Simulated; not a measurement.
KMgF3 (Pm-3m), computed twice by G0W0.

```cif
data_structure
_symmetry_space_group_name_H-M 'P 1'
_symmetry_Int_Tables_number 1
_cell_length_a 3.9859
_cell_length_b 3.9859
_cell_length_c 3.9859
_cell_angle_alpha 90.000
_cell_angle_beta 90.000
_cell_angle_gamma 90.000
_cell_volume 63.33
loop_
_atom_site_label
_atom_site_type_symbol
_atom_site_fract_x
_atom_site_fract_y
_atom_site_fract_z
_atom_site_occupancy
K1 K 0.50000 0.50000 0.50000 1
Mg2 Mg 0.00000 0.00000 0.00000 1
F3 F 0.50000 0.00000 0.00000 1
F4 F 0.00000 0.50000 0.00000 1
F5 F 0.00000 0.00000 0.50000 1
```

The cell and positions come from the Crystallography Open Database and are kept as given unless a step says otherwise.

The first (start PBE, 4×4×4 mesh, 747 empty bands, screening to 100 eV, PAW set soft_1 files; 1 × NVIDIA H100 80GB HBM3 (shared by 6 runs) with 3 threads of AMD EPYC 7R13 (Zen 3), shared host) gave, on its mesh: starting gap 7.33 eV, G0W0 gap 11.17 eV, RPA ε∞ (mean) 2.02, 23 s.

The second gave: starting gap 7.33 eV, G0W0 gap 11.14 eV, RPA ε∞ (mean) 2.02, 35 s.

What was changed in the input? Choose among start, files, mesh, bands and cutoff, frequency model or another key.

Changed: mesh from 4×4×4 to 6×6×6 and empty bands from 747 to 143. The starting gap stayed, which rules out the functional and points to the GW step. Other changes could give like numbers; this is the one that was made.

Limits: not at the basis limit; coarse k mesh.

[Paths, hosts, dates, memory and timing lines, banners, echoed tables and standing remarks are left out of the program output.]

[Logs are printed without paths, hosts, clocks, repeated set-up lines and the standing remarks that a program may print on its own settings, such as how far it seeks lower states.]

[Runs of the session that timed out or met a known fault of the program may be left out.]

[Cells called generated may have been cut or substituted from an entry of the Crystallography Open Database or the Materials Project.]

[Hosts, paths, dates, database ids (printed as entryN), source tags and the programs' standing remarks are cut or masked in the printed files.]
